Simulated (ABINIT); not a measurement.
# A GW chain in ABINIT: Te2W (P6_3/mmc), part 2 of 2

Aim: the G0W0 gap of Te2W (P6_3/mmc) on PBEsol, step by step.

ABINIT 10.8.3; PBEsol and many-body steps on it, plane waves. Known limits of the many-body steps: not at the basis limit; mesh may overstate the screening; no spin-orbit coupling; coarse k mesh.

So far. Step 2 (Ground state): The gap is direct, at (0.333, 0.333, 0.000). Step 3 (Empty states on the mesh, 3×3×1 mesh, 203 bands): On this mesh the gap is 0.940 eV.

## (4) Screening, 3×3×1 mesh, 185 bands, screening to 108.8 eV

The RPA dielectric matrix is built and inverted for each q.

This step: RPA screening on PBEsol, plane waves, norm-conserving pseudopotentials.

run.abi

```
acell 3*1.0 Angstrom
rprim 
  3.561546647824 -0.000000000006 0.000000000000
  -1.780773323907 3.084389873782 0.000000000000
  0.000000000000 0.000000000000 14.847225700000
ntypat 2
znucl 52 74
natom 6
typat 1 1 1 1 2 2
xred 
  0.333333333333 0.666666666667 0.870815100000
  0.666666666667 0.333333333333 0.129184900000
  0.666666666667 0.333333333333 0.370815100000
  0.333333333333 0.666666666667 0.629184900000
  0.333333333333 0.666666666667 0.250000000000
  0.666666666667 0.333333333333 0.750000000000
pp_dirpath "pseudos"
pseudos "Te.upf, W.upf"
ecut 58
ngkpt 3 3 1
nshiftk 1
shiftk 0 0 0
kptopt 1
chksymbreak 0
istwfk *1
occopt 1
irdwfk 1
optdriver 3
nband 185
ecuteps 4
inclvkb 2
awtr 1
symchi 1
indata_prefix "in"
outdata_prefix "out"
tmpdata_prefix "tmp"
```

Launch:

```bash
OMP_NUM_THREADS=1 mpirun -n 4 abinit run.abi > log
```

Numbers of over 12 decimals in the logs are rounded to 6 here.

Log:

```text
.Version 10.8.3 of ABINIT. v10.8.2 released Aug 2026.

 Symmetries : space group P6_3/m m c (#194); Bravais hP (primitive hexag.)
[... echo of the input left out ...]
== DATASET  1 ==================================================================
-   mpi_nproc: 4, omp_nthreads: 1 (-1 if OMP is not activated)

--- !DatasetInfo
iteration_state: {dtset: 1, }
dimensions: {natom: 6, nkpt: 3, mband: 185, nsppol: 1, nspinor: 1, nspden: 1, mpw: 23257, }
cutoff_energies: {ecut:  58.0, pawecutdg:  -1.0, }
electrons: {nelect:   1.24000000E+02, charge:   0.00000000E+00, occopt:   1.00000000E+00, tsmear:   1.00000000E-02, }

 SCREENING: Calculation of the susceptibility and dielectric matrices

 Based on a program developped by R.W. Godby, V. Olevano, G. Onida, and L. Reining.
 Incorporated in ABINIT by V. Olevano, G.-M. Rignanese, and M. Torrent.
.Using double precision arithmetic ; gwpc =  8

[... cell and pseudopotentials left out ...]
--------------------------------------------------------------------------------

 ==== K-mesh for the wavefunctions ====
 Number of points in the irreducible wedge :     3
[... list of points left out ...]
 Together with 24 symmetry operations and time-reversal symmetry
 yields     9 points in the full Brillouin Zone.

 ==== Q-mesh for the screening function ====
 Number of points in the irreducible wedge :     3
[... list of points left out ...]
 Together with 24 symmetry operations and time-reversal symmetry
 yields     9 points in the full Brillouin Zone.

 setmesh: FFT mesh size selected  =    32x   32x  128
          total number of points  =       131072

 vcoul_init : cutoff-mode = AUXILIARY_FUNCTION
 q-points for optical limit:   1
     1)      0.000010    0.000020    0.000030

- screening: taking advantage of time-reversal symmetry
- Maximum band index for partially occupied states nbvw = 62
- Remaining bands to be divided among processors   nbcw = 123
- Number of bands treated by each node ~30

 Number of electrons calculated from density =  124.0000; Expected =  124.0000
 average of density, n =  0.112661
 r_s =    1.2844
 omega_plasma =   32.3774 [eV]

 calculating chi0 at frequencies [eV] :
  1    0.000000E+00    0.000000E+00
  2    0.000000E+00    3.237737E+01

--------------------------------------------------------------------------------
  q-point number  1        q = ( 0.000000, 0.000000, 0.000000) [r.l.u.]
--------------------------------------------------------------------------------
[... chi0 elements left out ...]
 For q-point:  0.000010 0.000020 0.000030
  dielectric constant =  27.5940
  dielectric constant without local fields =  32.0276

  Average fulfillment of the sum rule on Im[epsilon] for q-point    1 :     51.12  [%]
[... wings left out ...]
  q-point number  2        q = ( 0.333333, 0.000000, 0.000000) [r.l.u.]
--------------------------------------------------------------------------------
[... chi0 elements left out ...]
  Average fulfillment of the sum rule on Im[epsilon] for q-point    2 :     47.27  [%]

 [... 1 further q-points ...]
```

Wall time 4 min (4 MPI ranks of Intel Xeon Platinum 8488C (Sapphire Rapids), shared host); peak memory 4.2 GiB.

Numbers from this step:

| Property | Result |
| --- | --- |
| ε∞ with local fields, on this mesh, along the program's q direction | 27.59 |
| the same without local fields | 32.03 |
| plasma frequency | 32.38 eV |
| plane waves in the screening matrix | 379 |

Local fields lower ε∞ by 14 %. On a Γ-centred mesh this coarse the value itself is usually too large, while a short band sum pulls it down.

## (5) Self-energy, 3×3×1 mesh, 185 bands, screening to 108.8 eV

The self-energy is evaluated for the states that the input lists, and the levels follow from it, in one-shot runs by the linearised quasiparticle equation.

This step: G0W0 on PBEsol, plane waves, norm-conserving pseudopotentials.

Changes to run.abi since step 4:

```diff
@@ -27,8 +27,17 @@
 irdwfk 1
-optdriver 3
+optdriver 4
 nband 185
+gwcalctyp 0
+ecutsigx 58
+symsigma 1
+nkptgw 2
+kptgw 
+  0.3333333333 0.3333333333 0.0000000000
+  0.0000000000 0.0000000000 0.0000000000
+bdgw 
+  61 64
+  61 64
 ecuteps 4
-inclvkb 2
-awtr 1
-symchi 1
+irdscr 1
+ppmodel 1
 indata_prefix "in"
```

Log:

```text
.Version 10.8.3 of ABINIT. v10.8.2 released Aug 2026.

 Symmetries : space group P6_3/m m c (#194); Bravais hP (primitive hexag.)
[... echo of the input left out ...]
== DATASET  1 ==================================================================
-   mpi_nproc: 4, omp_nthreads: 1 (-1 if OMP is not activated)

--- !DatasetInfo
iteration_state: {dtset: 1, }
dimensions: {natom: 6, nkpt: 3, mband: 185, nsppol: 1, nspinor: 1, nspden: 1, mpw: 23257, }
cutoff_energies: {ecut:  58.0, pawecutdg:  -1.0, }
electrons: {nelect:   1.24000000E+02, charge:   0.00000000E+00, occopt:   1.00000000E+00, tsmear:   1.00000000E-02, }

 SIGMA: Calculation of the GW corrections

 Based on a program developped by R.W. Godby, V. Olevano, G. Onida, and L. Reining.
 Incorporated in ABINIT by V. Olevano, G.-M. Rignanese, and M. Torrent.
.Using double precision arithmetic ; gwpc =  8

[... cell and pseudopotentials left out ...]
--------------------------------------------------------------------------------

 ==== K-mesh for the wavefunctions ====
 Number of points in the irreducible wedge :     3
[... list of points left out ...]
 Together with 24 symmetry operations and time-reversal symmetry
 yields     9 points in the full Brillouin Zone.

 ==== Q-mesh for screening function ====
 Number of points in the irreducible wedge :     3
[... list of points left out ...]
 Together with 24 symmetry operations and time-reversal symmetry
 yields     9 points in the full Brillouin Zone.

 vcoul_init : cutoff-mode = AUXILIARY_FUNCTION
 q-points for optical limit:   1
     1)      0.000010    0.000020    0.000030
 setmesh: FFT mesh size selected  =    40x   40x  200
          total number of points  =       320000

 Number of electrons calculated from density =  124.0000; Expected =  124.0000
 average of density, n =  0.112661
 r_s =    1.2844
 omega_plasma =   32.3774 [eV]

 === KS Band Gaps ===
  >>>> For spin  1
   Minimum direct gap =   0.9403 [eV], located at k-point      :   0.3333  0.3333  0.0000
   Fundamental gap    =   0.9403 [eV], Top of valence bands at :   0.3333  0.3333  0.0000
                                       Bottom of conduction at :   0.3333  0.3333  0.0000
 SIGMA fundamental parameters:
 PLASMON POLE MODEL  1
 number of plane-waves for SigmaX                23257
 number of plane-waves for SigmaC and W            379
 number of plane-waves for wavefunctions         23257
 number of bands                                   185
 number of independent spin polarizations            1
 number of spinorial components                      1
 number of k-points in IBZ                           3
 number of q-points in IBZ                           3
 number of symmetry operations                      24
 number of k-points in BZ                            9
 number of q-points in BZ                            9
 number of frequencies for dSigma/dE                 9
 frequency step for dSigma/dE [eV]                0.25
 number of omega for Sigma on real axis              0
 max omega for Sigma on real axis  [eV]           0.00
 zcut for avoiding poles [eV]                     0.10

 EPSILON^-1 parameters (SCR file):
 dimension of the eps^-1 matrix on file            379
 dimension of the eps^-1 matrix used               379
 number of plane-waves for wavefunctions         23257
 number of bands                                   185
 number of q-points in IBZ                           3
 number of frequencies                               2
 number of real frequencies                          1
 number of imag frequencies                          1

 matrix elements of self-energy operator (all in [eV])

 Perturbative Calculation

--- !SelfEnergy_ee
iteration_state: {dtset: 1, }
kpoint     : [   0.333,    0.333,    0.000, ]
spin       : 1
KS_gap     :    0.940
QP_gap     :    1.439
Delta_QP_KS:    0.498
data: !SigmaeeData |
     Band     E0 <VxcDFT>   SigX SigC(E0)      Z dSigC/dE  Sig(E)    E-E0       E
       61   8.949 -14.529 -15.380   1.286   0.781  -0.280 -14.189   0.340   9.290
       62   9.105 -15.066 -15.835   1.283   0.780  -0.282 -14.665   0.401   9.506
       63  10.045 -15.600 -10.654  -3.787   0.776  -0.289 -14.701   0.899  10.944
       64  10.045 -15.600 -10.654  -3.787   0.776  -0.289 -14.701   0.899  10.944

--- !SelfEnergy_ee
iteration_state: {dtset: 1, }
kpoint     : [   0.000,    0.000,    0.000, ]
spin       : 1
KS_gap     :    3.037
QP_gap     :    3.366
Delta_QP_KS:    0.329
data: !SigmaeeData |
     Band     E0 <VxcDFT>   SigX SigC(E0)      Z dSigC/dE  Sig(E)    E-E0       E
       61   8.256 -13.941 -14.741   1.144   0.783  -0.277 -13.672   0.269   8.525
       62   9.026 -15.250 -15.613   0.919   0.782  -0.278 -14.815   0.435   9.461
       63  12.063 -14.799 -10.361  -3.477   0.795  -0.258 -14.035   0.764  12.827
       64  12.063 -14.799 -10.361  -3.477   0.795  -0.258 -14.035   0.764  12.827

== END DATASET(S) ==============================================================
================================================================================

 -outvars: echo values of variables after computation  --------
           etotal      0.0000000000E+00
            nband         185
             nkpt           3
          spgroup         194
 [... the other variables as echoed above ...]

 Calculation completed.
```

Elapsed: 22 s, on 4 MPI ranks; peak memory 2.4 GiB.

This step gave:

```
G0W0 gap on the points computed              : 1.438 eV
starting gap on the mesh                     : 0.9402 eV
k of the valence top                         : 0.3333, 0.3333, 0
k of the conduction bottom                   : 0.3333, 0.3333, 0
Z at the valence top                         : 0.78
Z at the conduction bottom                   : 0.776
least direct G0W0 gap on the computed points : 1.438 eV
```

The gap on the mesh goes from 0.94 eV to 1.44 eV, a correction of +0.50 eV.

Limits: finite bands, cutoff and mesh; no spin-orbit coupling; coarse k mesh. v1 is the top filled band, c1 the lowest empty one. The levels before and after the correction (eV, zero at the valence-band top of each column):

```tsv
	conduction bottom	valence top
Kohn-Sham	0.94	0.00
G0W0	1.44	0.00
```

```tsv
	level	energy (eV)
Kohn-Sham	(0.333 0.333 0) v2	-0.156
Kohn-Sham	(0.333 0.333 0) v1	0.000
Kohn-Sham	(0.333 0.333 0) c1-c2	0.940
G0W0	(0.333 0.333 0) v2	-0.216
G0W0	(0.333 0.333 0) v1	0.000
G0W0	(0.333 0.333 0) c1-c2	1.438
```

## (6) Where the time went

Times are wall times on the hardware named with each run, good to a factor of about two.

```tsv
step	time	share	memory (GiB)
ground state	4.2 min	30 %	0.99
empty states on the mesh	5.5 min	39 %	0.65
screening	4 min	28 %	4.2
self-energy	22 s	3 %	2.4
```

## (7) Results

```json
{
  "PBEsol gap": "0.94 eV, direct",
  "G0W0 gap on the mesh": "1.44 eV",
  "GW settings": "3×3×1 mesh, 185 bands, screening to 108.8 eV, Godby-Needs plasmon pole",
  "known limits": "not at the basis limit; mesh may overstate the screening; no spin-orbit coupling; coarse k mesh"
}
```

In words: G0W0 moves the gap on the mesh from 0.94 eV to 1.44 eV (+0.50 eV), with Z of 0.78 and 0.78 at the edges. Local fields lower the RPA ε∞ on this mesh from 32.03 to 27.59; a Γ-centred mesh this coarse tends to raise both, most where the direct gap is narrow, while a short band sum lowers them. Only 2 of the mesh's irreducible points were corrected, so a valley elsewhere could overtake. Bands and cutoff are finite, so the gap is not at the basis limit. The miss can reach some tenths of an eV and take either sign; the mesh is an error of its own. In the G0W0 run levels were corrected at 2 k points alone, so a gap called «on the mesh» is the least over those, and an edge elsewhere would be missed. The 3×3×1 mesh is coarse for this cell, which bears on the long-range parts of exchange and screening. The RPA ε∞ on this mesh reaches over 25; with a narrow direct gap a coarse mesh can overstate it, and the correction is then too small. The many-body steps are scalar-relativistic: spin-orbit coupling is not in them.

[Paths, hosts, dates, memory and timing lines, banners, echoed tables and standing remarks are left out of the program output.]

[Logs are printed without paths, hosts, clocks, repeated set-up lines and the standing remarks that a program may print on its own settings, such as how far it seeks lower states.]

[Runs of the session that timed out or met a known fault of the program may be left out.]

[Hosts, paths, dates, database ids (printed as entryN), source tags and the programs' standing remarks are cut or masked in the printed files.]

[G0W0 gaps are taken among the corrected bands and points alone; a level outside them can change the order at an edge.]

[Where the unnamed code stands beside ABINIT at settings called matched, ABINIT's density can come from a denser mesh and the files from another edition; pairs whose starting gaps differed by over 0.03 eV were left out, so agreement reads better than it is.]
